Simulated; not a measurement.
## The substitutional impurity Ta_Mg in MgF2 (P4_2/mnm) at charge −1

Aim: the structure, spin and electronic states of Ta_Mg in MgF2 (P4_2/mnm) with charge −1. The model is a cell of 72 host atoms with 1 Mg taken out and 1 Ta put in.

Calculated with an electronic-structure code; plane-wave PAW DFT, PBEsol; relaxation and single points of a defect supercell at fixed charge in a uniform background.

## Step 1: The structure

The cell holds 72 atoms: 23 Mg, 48 F and 1 Ta. Its edges and angles: a = 9.279 Å, b = 9.279 Å, c = 9.191 Å, α = 90.0°, β = 90.0°, γ = 90.0°. It derives from MgF2 (space group P4_2/mnm). Nearest the centre at fractional (0.500, 0.500, 0.667): Ta68 at 0.00 Å, F15 at 1.99 Å, F71 at 1.99 Å, F28 at 2.00 Å, F54 at 2.00 Å, F34 at 2.00 Å, F48 at 2.00 Å, Mg62 at 3.06 Å. The cell carries charge −1.

The host's dielectric constants go in as inputs: (2.03, 2.03, 2.06) for the electrons alone, (5.73, 5.73, 4.84) with the ions, from a response run on this crystal (DFPT, PBEsol) at that run's own cell.

The cell's shortest repeat is 9.2 Å.

## Step 2: Relaxation, PBEsol

Each atom starts 0.05 Å or so off its site in a random direction: a symmetric start keeps its symmetry, and would miss off-centre moves and Jahn–Teller distortions. Forces are taken at one point at (¼, ¼, ¼). The cell holds 1 electron more than the neutral one, with a uniform background that keeps it neutral on the whole.

A first try with fixed occupations did not converge (60 cycles in all, 61 s). This run has a Fermi–Dirac width of 0.01 eV.

qm1.relax_smeared/input.yaml

```yaml
crystal:
  lattice:
    - [9.27873723, 0.0, 0.0]
    - [0.0, 9.27873723, 0.0]
    - [0.0, 0.0, 9.19092355]
  atoms:
    - { symbol: Mg, position: [0.25, 0.25, 0.16666667] }
    - { symbol: Mg, position: [0.0, 0.0, 0.0] }
    - { symbol: F, position: [0.34826869, 0.34826869, 0.0] }
    - { symbol: F, position: [0.40173131, 0.09826869, 0.16666667] }
    - { symbol: F, position: [0.15173131, 0.15173131, 0.0] }
    - { symbol: F, position: [0.09826869, 0.40173131, 0.16666667] }
    - { symbol: Mg, position: [0.25, 0.25, 0.5] }
    - { symbol: Mg, position: [0.0, 0.0, 0.33333333] }
    - { symbol: F, position: [0.34826869, 0.34826869, 0.33333333] }
    - { symbol: F, position: [0.40173131, 0.09826869, 0.5] }
    - { symbol: F, position: [0.15173131, 0.15173131, 0.33333333] }
    - { symbol: F, position: [0.09826869, 0.40173131, 0.5] }
    - { symbol: Mg, position: [0.25, 0.25, 0.83333333] }
    - { symbol: Mg, position: [0.0, 0.0, 0.66666667] }
    - { symbol: F, position: [0.34826869, 0.34826869, 0.66666667] }
    - { symbol: F, position: [0.40173131, 0.09826869, 0.83333333] }
    - { symbol: F, position: [0.15173131, 0.15173131, 0.66666667] }
    - { symbol: F, position: [0.09826869, 0.40173131, 0.83333333] }
    - { symbol: Mg, position: [0.25, 0.75, 0.16666667] }
    - { symbol: Mg, position: [0.0, 0.5, 0.0] }
    - { symbol: F, position: [0.34826869, 0.84826869, 0.0] }
    - { symbol: F, position: [0.40173131, 0.59826869, 0.16666667] }
    - { symbol: F, position: [0.15173131, 0.65173131, 0.0] }
    - { symbol: F, position: [0.09826869, 0.90173131, 0.16666667] }
    - { symbol: Mg, position: [0.25, 0.75, 0.5] }
    - { symbol: Mg, position: [0.0, 0.5, 0.33333333] }
    - { symbol: F, position: [0.34826869, 0.84826869, 0.33333333] }
    - { symbol: F, position: [0.40173131, 0.59826869, 0.5] }
    - { symbol: F, position: [0.15173131, 0.65173131, 0.33333333] }
    - { symbol: F, position: [0.09826869, 0.90173131, 0.5] }
    - { symbol: Mg, position: [0.25, 0.75, 0.83333333] }
    - { symbol: Mg, position: [0.0, 0.5, 0.66666667] }
    - { symbol: F, position: [0.34826869, 0.84826869, 0.66666667] }
    - { symbol: F, position: [0.40173131, 0.59826869, 0.83333333] }
    - { symbol: F, position: [0.15173131, 0.65173131, 0.66666667] }
    - { symbol: F, position: [0.09826869, 0.90173131, 0.83333333] }
    - { symbol: Mg, position: [0.75, 0.25, 0.16666667] }
    - { symbol: Mg, position: [0.5, 0.0, 0.0] }
    - { symbol: F, position: [0.84826869, 0.34826869, 0.0] }
    - { symbol: F, position: [0.90173131, 0.09826869, 0.16666667] }
    - { symbol: F, position: [0.65173131, 0.15173131, 0.0] }
    - { symbol: F, position: [0.59826869, 0.40173131, 0.16666667] }
    - { symbol: Mg, position: [0.75, 0.25, 0.5] }
    - { symbol: Mg, position: [0.5, 0.0, 0.33333333] }
    - { symbol: F, position: [0.84826869, 0.34826869, 0.33333333] }
    - { symbol: F, position: [0.90173131, 0.09826869, 0.5] }
    - { symbol: F, position: [0.65173131, 0.15173131, 0.33333333] }
    - { symbol: F, position: [0.59826869, 0.40173131, 0.5] }
    - { symbol: Mg, position: [0.75, 0.25, 0.83333333] }
    - { symbol: Mg, position: [0.5, 0.0, 0.66666667] }
    - { symbol: F, position: [0.84826869, 0.34826869, 0.66666667] }
    - { symbol: F, position: [0.90173131, 0.09826869, 0.83333333] }
    - { symbol: F, position: [0.65173131, 0.15173131, 0.66666667] }
    - { symbol: F, position: [0.59826869, 0.40173131, 0.83333333] }
    - { symbol: Mg, position: [0.75, 0.75, 0.16666667] }
    - { symbol: Mg, position: [0.5, 0.5, 0.0] }
    - { symbol: F, position: [0.84826869, 0.84826869, 0.0] }
    - { symbol: F, position: [0.90173131, 0.59826869, 0.16666667] }
    - { symbol: F, position: [0.65173131, 0.65173131, 0.0] }
    - { symbol: F, position: [0.59826869, 0.90173131, 0.16666667] }
    - { symbol: Mg, position: [0.75, 0.75, 0.5] }
    - { symbol: Mg, position: [0.5, 0.5, 0.33333333] }
    - { symbol: F, position: [0.84826869, 0.84826869, 0.33333333] }
    - { symbol: F, position: [0.90173131, 0.59826869, 0.5] }
    - { symbol: F, position: [0.65173131, 0.65173131, 0.33333333] }
    - { symbol: F, position: [0.59826869, 0.90173131, 0.5] }
    - { symbol: Mg, position: [0.75, 0.75, 0.83333333] }
    - { symbol: Ta, position: [0.5, 0.5, 0.66666667] }
    - { symbol: F, position: [0.84826869, 0.84826869, 0.66666667] }
    - { symbol: F, position: [0.90173131, 0.59826869, 0.83333333] }
    - { symbol: F, position: [0.65173131, 0.65173131, 0.66666667] }
    - { symbol: F, position: [0.59826869, 0.90173131, 0.83333333] }
  host:
    repeats: [2, 2, 3]
    atoms:
      - { symbol: Mg, position: [0.5, 0.5, 0.5] }
      - { symbol: Mg, position: [0.0, 0.0, 0.0] }
      - { symbol: F, position: [0.69653738, 0.69653738, 0.0] }
      - { symbol: F, position: [0.80346262, 0.19653738, 0.5] }
      - { symbol: F, position: [0.30346262, 0.30346262, 0.0] }
      - { symbol: F, position: [0.19653738, 0.80346262, 0.5] }
total_charge: -1
basis:
  ecutwfc: 420
  xc_grid: 2
hamiltonian:
  xc: pbesol
  pseudopotentials: { kind: paw, paw: { folder: soft_1 }, xc_functional: pbe }
kpoints:
  mp_grid: { grid: [1, 1, 1], shift: [0.25, 0.25, 0.25] }
scf:
  occupations: { method: fermi_dirac, width: 0.01 }
  max_iter: 60
output:
  forces: true
  charged_corrections:
    epsilon: [2.03, 2.03, 2.06]
    static_epsilon: [5.73, 5.73, 4.84]
    defect_position: [0.5, 0.5, 0.666667]
relax:
  f_tol: 0.02
  max_steps: 80
  random_displacement: { amplitude: 0.05, seed: 7566 }
checkpoint:
  write: "../qm1.relax_smeared.run"
  compress: false
  write_wavefunctions: true
  write_every: 100000
```

The run is started by

```console
> dft run input.yaml --threads 4 --pin off --max-ram 15073MiB --backend cpu --events-out ev --progress --plain --runs-dir out
```

Numbers of over 12 decimals in the logs are rounded to 6 here.

The program printed:

```text
[... repeated set-up lines and file paths are left out, and long positions are rounded to six places ...]
Engine: dft, x86_64-unknown-linux-gnu
Pseudopotentials: kind: paw
Pseudopotential: Mg, paw, valence charge 10, recommended cutoff 420 eV (normal), soft_1/Mg.paw
Pseudopotential: F, paw, valence charge 7, recommended cutoff 420 eV (normal), soft_1/F.paw
Pseudopotential: Ta, paw, valence charge 13, recommended cutoff 420 eV (normal), soft_1/Ta.paw
Functional definition: PBEsol
  exchange = pbesol_x
  correlation = pbesol_c
Crystal: 72 atoms, lattice volume = 791.292 Å³
Basis set: ecut = 420 eV, 15483 PW (Γ), exchange–correlation on 128×128×128 points (8 copies of the dense FFT grid, shifted against one another)
Bands: 362, of which v1, the nominal top of the filled ones, is band 290 counted from 1 (289 counted from 0)
Symmetry: 1 space group operations
k-points: 1
Non-local potential: Mg, projectors of the file, l = 0: 3, l = 1: 2, l = 2: 1
Non-local potential: F, projectors of the file, l = 0: 2, l = 1: 2, l = 2: 1
Non-local potential: Ta, projectors of the file, l = 0: 3, l = 1: 2, l = 2: 2, l = 3: 1
PAW form: soft (Blöchl's): semilocal exchange-correlation on the pseudo side does not see the compensation charge
PAW frozen core: Mg, regenerated for the run's functional, and the local potential with it (the file was generated under x = pbe(κ = 0.804, μ = 0.219515), c = pbe(β = 0.066725))
PAW frozen core: F, regenerated for the run's functional, and the local potential with it (the file was generated under x = pbe(κ = 0.804, μ = 0.219515), c = pbe(β = 0.066725))
PAW frozen core: Ta, regenerated for the run's functional, and the local potential with it (the file was generated under x = pbe(κ = 0.804, μ = 0.219515), c = pbe(β = 0.066725))
PAW one-centre angular grid: Mg, 110 points (default); XC on 64 Gauss nodes
PAW one-centre angular grid: F, 110 points (default); XC on 64 Gauss nodes
PAW one-centre angular grid: Ta, 590 points (default); XC on 64 Gauss nodes
Initial density: superposition of atomic densities (chi_scale 0.1, normalization cell, long waves kept (reshape's long-wave potential 0.19 eV rms))
Initial wavefunctions: pseudopotential atomic-orbital guess
Functional: x = pbesol(κ = 0.804, μ = 0.123457), c = pbesol(β = 0.046)
SCF iter   1: F=—  HF=-92340.505037 eV  |F-HF|=—  |Δ(HF+E_count)|=         —  Δρ=1.29e-1  dr2=1.18e2  ethr=3.10e-3  ⟨swp⟩=6.0  Hψ=1542  notcnv=0  defer=15
preconditioner: auto → Resta (q_TF=auto, 2.591 Å⁻¹)  ε∞=3.1  [insulator: Δε(μ)=0.112 eV  Ē_g=17.957 eV  σ=0.010 eV  W_gap=0.99  n_scr=250 (ndim 8)  ℏωp=26.0 eV  f_vac=0.003  D(μ)=1.47/eV (n_scr^D=0)  ε∞_Penn≈3.1]
SCF iter   2: F=—  HF=-92311.390801 eV  |F-HF|=—  |Δ(HF+E_count)|=    2.91e1  Δρ=5.51e-2  dr2=2.79e1  ethr=3.10e-3  ⟨swp⟩=3.0  Hψ=693  notcnv=0  defer=67
SCF iter   3: F=—  HF=-92308.405886 eV  |F-HF|=—  |Δ(HF+E_count)|=    2.98e0  Δρ=3.10e-2  dr2=2.25e1  ethr=3.10e-3  ⟨swp⟩=3.0  Hψ=699  notcnv=0  defer=64
SCF iter   4: F=—  HF=-92306.996311 eV  |F-HF|=—  |Δ(HF+E_count)|=    1.41e0  Δρ=2.03e-2  dr2=3.57e0  ethr=3.10e-3  ⟨swp⟩=2.0  Hψ=422  notcnv=0  defer=64
SCF iter   5: F=—  HF=-92306.718381 eV  |F-HF|=—  |Δ(HF+E_count)|=   2.78e-1  Δρ=1.71e-2  dr2=3.53e0  ethr=6.15e-4  ⟨swp⟩=3.0  Hψ=690  notcnv=0  defer=67
SCF iter   6: F=—  HF=-92306.400715 eV  |F-HF|=—  |Δ(HF+E_count)|=   3.18e-1  Δρ=2.17e-2  dr2=2.97e0  ethr=6.08e-4  ⟨swp⟩=2.0  Hψ=567  notcnv=0  defer=67
SCF iter   7: F=—  HF=-92306.344057 eV  |F-HF|=—  |Δ(HF+E_count)|=   5.67e-2  Δρ=1.38e-2  dr2=2.24e0  ethr=5.12e-4  ⟨swp⟩=2.0  Hψ=298  notcnv=0  defer=67
SCF iter   8: F=—  HF=-92306.104521 eV  |F-HF|=—  |Δ(HF+E_count)|=   2.40e-1  Δρ=8.18e-3  dr2=8.01e-1  ethr=3.86e-4  ⟨swp⟩=2.0  Hψ=302  notcnv=0  defer=67
SCF iter   9: F=—  HF=-92306.337636 eV  |F-HF|=—  |Δ(HF+E_count)|=   2.33e-1  Δρ=2.02e-2  dr2=3.96e0  ethr=1.38e-4  ⟨swp⟩=3.0  Hψ=695  notcnv=0  defer=64  recentre
SCF iter  10: F=—  HF=-92306.095791 eV  |F-HF|=—  |Δ(HF+E_count)|=   2.42e-1  Δρ=1.31e-2  dr2=7.78e-1  ethr=1.38e-4  ⟨swp⟩=3.0  Hψ=580  notcnv=0  defer=64
SCF iter  11: F=—  HF=-92306.118478 eV  |F-HF|=—  |Δ(HF+E_count)|=   2.27e-2  Δρ=1.67e-2  dr2=1.57e0  ethr=1.34e-4  ⟨swp⟩=2.0  Hψ=425  notcnv=0  defer=64
SCF iter  12: F=—  HF=-92306.116501 eV  |F-HF|=—  |Δ(HF+E_count)|=   1.98e-3  Δρ=1.28e-2  dr2=1.16e0  ethr=1.34e-4  ⟨swp⟩=3.0  Hψ=574  notcnv=0  defer=64
SCF iter  13: F=—  HF=-92306.079504 eV  |F-HF|=—  |Δ(HF+E_count)|=   3.70e-2  Δρ=7.19e-3  dr2=2.30e-1  ethr=1.34e-4  ⟨swp⟩=1.0  Hψ=298  notcnv=0  defer=64
SCF iter  14: F=—  HF=-92306.078298 eV  |F-HF|=—  |Δ(HF+E_count)|=   1.21e-3  Δρ=8.04e-3  dr2=2.97e-1  ethr=3.96e-5  ⟨swp⟩=2.0  Hψ=301  notcnv=0  defer=64
SCF iter  15: F=—  HF=-92306.078126 eV  |F-HF|=—  |Δ(HF+E_count)|=   1.73e-4  Δρ=8.34e-3  dr2=5.13e-1  ethr=3.96e-5  ⟨swp⟩=2.0  Hψ=299  notcnv=0  defer=64
SCF iter  16: F=—  HF=-92306.067515 eV  |F-HF|=—  |Δ(HF+E_count)|=   1.06e-2  Δρ=3.58e-3  dr2=7.75e-2  ethr=3.96e-5  ⟨swp⟩=2.0  Hψ=299  notcnv=0  defer=64
SCF iter  17: F=—  HF=-92306.067244 eV  |F-HF|=—  |Δ(HF+E_count)|=   2.71e-4  Δρ=3.91e-3  dr2=8.76e-2  ethr=1.34e-5  ⟨swp⟩=1.0  Hψ=298  notcnv=0  defer=64
SCF iter  18: F=—  HF=-92306.065714 eV  |F-HF|=—  |Δ(HF+E_count)|=   1.53e-3  Δρ=1.63e-3  dr2=2.01e-2  ethr=1.34e-5  ⟨swp⟩=1.0  Hψ=298  notcnv=0  defer=64
SCF iter  19: F=—  HF=-92306.065378 eV  |F-HF|=—  |Δ(HF+E_count)|=   3.36e-4  Δρ=5.83e-4  dr2=2.63e-3  ethr=3.47e-6  ⟨swp⟩=1.0  Hψ=298  notcnv=0  defer=64
SCF iter  20: F=—  HF=-92306.067577 eV  |F-HF|=—  |Δ(HF+E_count)|=   2.20e-3  Δρ=1.60e-3  dr2=1.06e-2  ethr=4.54e-7  ⟨swp⟩=2.0  Hψ=418  notcnv=0  defer=64
SCF iter  21: F=—  HF=-92306.067273 eV  |F-HF|=—  |Δ(HF+E_count)|=   3.03e-4  Δρ=3.12e-4  dr2=5.46e-4  ethr=4.54e-7  ⟨swp⟩=2.0  Hψ=299  notcnv=0  defer=64
SCF iter  22: F=—  HF=-92306.067279 eV  |F-HF|=—  |Δ(HF+E_count)|=   5.21e-6  Δρ=3.60e-4  dr2=8.69e-4  ethr=9.41e-8  ⟨swp⟩=2.0  Hψ=301  notcnv=0  defer=64
SCF iter  23: F=—  HF=-92306.067262 eV  |F-HF|=—  |Δ(HF+E_count)|=   1.63e-5  Δρ=7.61e-5  dr2=4.82e-5  ethr=9.41e-8  ⟨swp⟩=1.0  Hψ=298  notcnv=0  defer=64
SCF iter  24: F=—  HF=-92306.067262 eV  |F-HF|=—  |Δ(HF+E_count)|=   3.70e-8  Δρ=8.15e-5  dr2=2.88e-5  ethr=8.31e-9  ⟨swp⟩=2.0  Hψ=299  notcnv=0  defer=64
SCF iter  25: F=-92306.067257 eV  HF=-92306.067262 eV  |F-HF|=4.44e-6  |Δ(HF+E_count)|=   7.31e-7  Δρ=2.55e-5  dr2=5.71e-6  ethr=1.72e-9  ⟨swp⟩=2.0  Hψ=931  notcnv=0
SCF 1 converged in 25 iterations: F = -92306.067257 eV  dr2 = 5.71e-6
  greatest PAW one-centre occupation: 1.000 electrons in one spin orbital (limit 2), on the Mg atom at site 7 (counted from 0), in its partial waves of l = 0
[...]
relax step  11: F+E_penalty+E_count = -92308.64445382 eV  Δ(F+E_penalty+E_count) = -5.956e-3 eV  max|allowed force component| = 9.172e-2 eV/Å  Δτ_max = 0.0247 Å  (6 SCF iters, dr2 threshold 8.34e-6 eV, accepted)
relax step  12: F+E_penalty+E_count = -92308.64963793 eV  Δ(F+E_penalty+E_count) = -5.184e-3 eV  max|allowed force component| = 1.528e-1 eV/Å  Δτ_max = 0.2000 Å  (10 SCF iters, dr2 threshold 7.27e-7 eV, accepted)
relax step  13: F+E_penalty+E_count = -92308.66125575 eV  Δ(F+E_penalty+E_count) = -1.162e-2 eV  max|allowed force component| = 9.441e-2 eV/Å  Δτ_max = 0.0605 Å  (7 SCF iters, dr2 threshold 2.02e-6 eV, accepted)
relax step  14: F+E_penalty+E_count = -92308.59669742 eV  Δ(F+E_penalty+E_count) = +6.456e-2 eV  max|allowed force component| = 3.750e-1 eV/Å  Δτ_max = 0.2000 Å  (9 SCF iters, dr2 threshold 3.40e-6 eV, rejected (line search))
relax step  15: F+E_penalty+E_count = -92308.66719137 eV  Δ(F+E_penalty+E_count) = -5.936e-3 eV  max|allowed force component| = 7.899e-2 eV/Å  Δτ_max = 0.0390 Å  (11 SCF iters, accepted)
relax step  16: F+E_penalty+E_count = -92308.67865805 eV  Δ(F+E_penalty+E_count) = -1.147e-2 eV  max|allowed force component| = 7.373e-2 eV/Å  Δτ_max = 0.1000 Å  (8 SCF iters, dr2 threshold 2.38e-6 eV, accepted)
relax step  17: F+E_penalty+E_count = -92308.67358108 eV  Δ(F+E_penalty+E_count) = +5.077e-3 eV  max|allowed force component| = 1.211e-1 eV/Å  Δτ_max = 0.0566 Å  (7 SCF iters, dr2 threshold 3.80e-6 eV, rejected (line search))
relax step  18: F+E_penalty+E_count = -92308.68139157 eV  Δ(F+E_penalty+E_count) = -2.734e-3 eV  max|allowed force component| = 2.831e-2 eV/Å  Δτ_max = 0.0272 Å  (8 SCF iters, accepted)
relax step  19: F+E_penalty+E_count = -92308.68158107 eV  Δ(F+E_penalty+E_count) = -1.895e-4 eV  max|allowed force component| = 3.308e-2 eV/Å  Δτ_max = 0.0143 Å  (7 SCF iters, accepted)
relax step  20: F+E_penalty+E_count = -92308.68090309 eV  Δ(F+E_penalty+E_count) = +6.780e-4 eV  max|allowed force component| = 5.857e-2 eV/Å  Δτ_max = 0.0261 Å  (8 SCF iters, rejected (line search))
SCF iter   1: F=—  HF=-92308.682864 eV  |F-HF|=—  |Δ(HF+E_count)|=         —  Δρ=1.34e-3  dr2=1.23e-2  ethr=2.65e-5  ⟨swp⟩=5.0  Hψ=916  notcnv=0  defer=66
SCF iter   2: F=—  HF=-92308.680524 eV  |F-HF|=—  |Δ(HF+E_count)|=   2.34e-3  Δρ=8.11e-4  dr2=2.91e-3  ethr=2.12e-6  ⟨swp⟩=2.0  Hψ=626  notcnv=0  defer=66
SCF iter   3: F=—  HF=-92308.680131 eV  |F-HF|=—  |Δ(HF+E_count)|=   3.93e-4  Δρ=5.01e-4  dr2=1.32e-3  ethr=5.01e-7  ⟨swp⟩=2.0  Hψ=568  notcnv=0  defer=66
SCF iter   4: F=—  HF=-92308.679978 eV  |F-HF|=—  |Δ(HF+E_count)|=   1.54e-4  Δρ=9.17e-5  dr2=3.77e-5  ethr=2.28e-7  ⟨swp⟩=2.0  Hψ=512  notcnv=0  defer=66
SCF iter   5: F=—  HF=-92308.681858 eV  |F-HF|=—  |Δ(HF+E_count)|=   1.88e-3  Δρ=3.37e-5  dr2=6.40e-6  ethr=6.51e-9  ⟨swp⟩=3.0  Hψ=564  notcnv=0  defer=66
SCF iter   6: F=—  HF=-92308.681857 eV  |F-HF|=—  |Δ(HF+E_count)|=   6.57e-7  Δρ=8.58e-6  dr2=4.60e-7  ethr=1.10e-9  ⟨swp⟩=2.0  Hψ=512  notcnv=0  defer=66
SCF iter   7: F=—  HF=-92308.681858 eV  |F-HF|=—  |Δ(HF+E_count)|=   1.30e-7  Δρ=4.49e-6  dr2=1.56e-7  ethr=1.72e-11  ⟨swp⟩=4.0  Hψ=1153  notcnv=0
SCF iter   8: F=-92308.681858 eV  HF=-92308.681858 eV  |F-HF|=8.29e-10  |Δ(HF+E_count)|=   1.82e-8  Δρ=1.21e-6  dr2=1.07e-8  ethr=1.72e-11  ⟨swp⟩=4.0  Hψ=1125  notcnv=0
SCF 21 converged in 8 iterations: F = -92308.681858 eV  dr2 = 1.07e-8
relax step  21: F+E_penalty+E_count = -92308.68185761 eV  Δ(F+E_penalty+E_count) = -2.765e-4 eV  max|allowed force component| = 6.536e-3 eV/Å  Δτ_max = 0.0065 Å  (8 SCF iters, accepted)
NSCF: frozen V_eff on 1 k-points
the band table was solved once a step of the walk had ended and its energy, with any forces and stress, was formed, with the checks that follow a solve (1339 applications of the Hamiltonian). They found nothing against the state; [...]
SCF converged after 8 iterations
Free energy (F): -92308.681858 eV
Harris-Foulkes:  -92308.681858 eV  (|F-HF|=8.29e-10)
Internal energy: -92308.681832 eV  (E = F + TS)
E sigma→0 (E₀):  -92308.681845 eV
Entropy (-TS):   -0.000025 eV (-0.000 meV/atom)
Fermi energy:    9.259389 eV
--- Per-component energies (eV) ---
  E_band       = -9655.868599
  E_kinetic    = 11584.838609
  E_local      = -65177.169680  (includes V_loc(G=0)·N_el)
  E_nonlocal   = 8687.707785
  E_hartree    = 22797.189225
  E_xc         = -4606.477158
  E_vxc        = -5771.934202  (∫ρ·V_xc dr)
  E_paw        = -24366.412124  (= ΣΔE_a)
  E_vpaw       = -4573.721073  (= ΣTr[D̂ρ^β])
  E_aug_tail   = 0.030046  (compensation charges beyond the density's cutoff)
  E_ewald      = -41231.993329
  E_core_change = 3.604794  (= ΣΔE_core)
  E_smearing   = -0.000025  (= −TS)
  E_closure    = -0.000000  (closes the sum)
  E_deformation_potential = -13.144158  (in the stress; not in F)
  Σ components = -92308.681858   (vs F -92308.681858, Δ=0.00e0)
--- Forces (eV/Å), atoms counted from 1 ---
  atom   1  Mg     0.00221900     0.00120390    -0.00054316
  atom   2  Mg     0.00032172     0.00022644    -0.00010310
  [... 12 atoms left out ...]
  atom  15  F      0.00027913     0.00288582    -0.00333612
  [... 12 atoms left out ...]
  atom  28  F      0.00385317    -0.00207752     0.00081092
  [... 5 atoms left out ...]
  atom  34  F     -0.00058676     0.00339918    -0.00190521
  atom  35  F      0.00160637    -0.00071438    -0.00095234
  [... 12 atoms left out ...]
  atom  48  F     -0.00089245     0.00436498    -0.00378349
  [... 5 atoms left out ...]
  atom  54  F      0.00253421    -0.00202199    -0.00001525
  [... 1 atom left out ...]
  atom  56  Mg    -0.00081542     0.00180969     0.00010618
  [... 5 atoms left out ...]
  atom  62  Mg    -0.00227542     0.00064002     0.00042573
  [... 5 atoms left out ...]
  atom  68  Ta    -0.00653467    -0.00095648     0.00594107
  [... 2 atoms left out ...]
  atom  71  F     -0.00015338     0.00086339    -0.00196974
  [... 1 atom left out ...]
  max |Σ_I F_I| component: 8.58e-5 eV/Å
--- Charged-cell corrections in eV (Makov–Payne, q = -1.000 e, ε = [5.730, 5.730, 4.840]) ---
  F (periodic)     = -92308.681858  (uncorrected; the corrections below are reported, never added to it)
  E_corr1          = +0.406973  (monopole, q²α_M/2ε̄L, of the cell on which ε is isotropic)
  F Makov-Payne    = -92308.274885  (F + E_corr1; no measured alignment; for a localised charge, not one spread in a band: unchecked)
  no potential alignment in this run, which stands beside a crystal: run the host's input off dft write-host-input, and read the two finished runs by dft place-levels (neither reads a slab, a wire or a sheet, whose cell leaves a vacuum)
--- Band table (eV) ---
  k-point 0: bands = ["-68.1756", "-68.1189", "-68.1066", "-68.0715", [... 354 left out ...] "17.9774", "18.0384", "18.0571", "18.1044"]
--- Relaxed structure (21 steps of the walk, 17 accepted, 0 SCFs on fresh bases) ---
  F+E_penalty+E_count = -92308.68185761 eV   max|allowed force component| = 6.536e-3 eV/Å
  atoms:
    - { symbol: Mg, position: [0.244446, 0.241651, 0.167063] }
    - { symbol: Mg, position: [-0.006410, -0.002931, 0.000685] }
    [... 12 atoms left out ...]
    - { symbol: F, position: [0.367631, 0.328115, 0.709439] }
    [... 12 atoms left out ...]
    - { symbol: F, position: [0.463973, 0.656841, 0.474184] }
    [... 5 atoms left out ...]
    - { symbol: F, position: [0.384656, 0.586451, 0.851439] }
    - { symbol: F, position: [0.124487, 0.668286, 0.675160] }
    [... 12 atoms left out ...]
    - { symbol: F, position: [0.624822, 0.418561, 0.486353] }
    [... 5 atoms left out ...]
    - { symbol: F, position: [0.596053, 0.399774, 0.844889] }
    [... 1 atom left out ...]
    - { symbol: Mg, position: [0.497209, 0.493997, 0.006406] }
    [... 5 atoms left out ...]
    - { symbol: Mg, position: [0.498805, 0.497809, 0.332830] }
    [... 5 atoms left out ...]
    - { symbol: Ta, position: [0.475726, 0.504506, 0.650087] }
    [... 2 atoms left out ...]
    - { symbol: F, position: [0.651467, 0.650739, 0.660715] }
    [... 1 atom left out ...]
```

Wall time 6.8 min (4 threads of Intel Xeon Platinum 8259CL at 2.50GHz (Skylake/Cascade Lake), shared host); peak memory 2 GiB; 24 min of CPU time.

(Part 1 of 2 ends here.)

[Logs are printed without paths, hosts, clocks, repeated set-up lines and the standing remarks that a program may print on its own settings, such as how far it seeks lower states.]

[Hosts, paths, dates, database ids (printed as entryN), source tags and the programs' standing remarks are cut or masked in the printed files.]

[A defect's name tells the site on which it was built; relaxed atoms can leave that site.]

[For some hosts the program warned that the k-mesh of the response run may be too coarse for force constants and the static dielectric constant; such warnings are not shown here.]
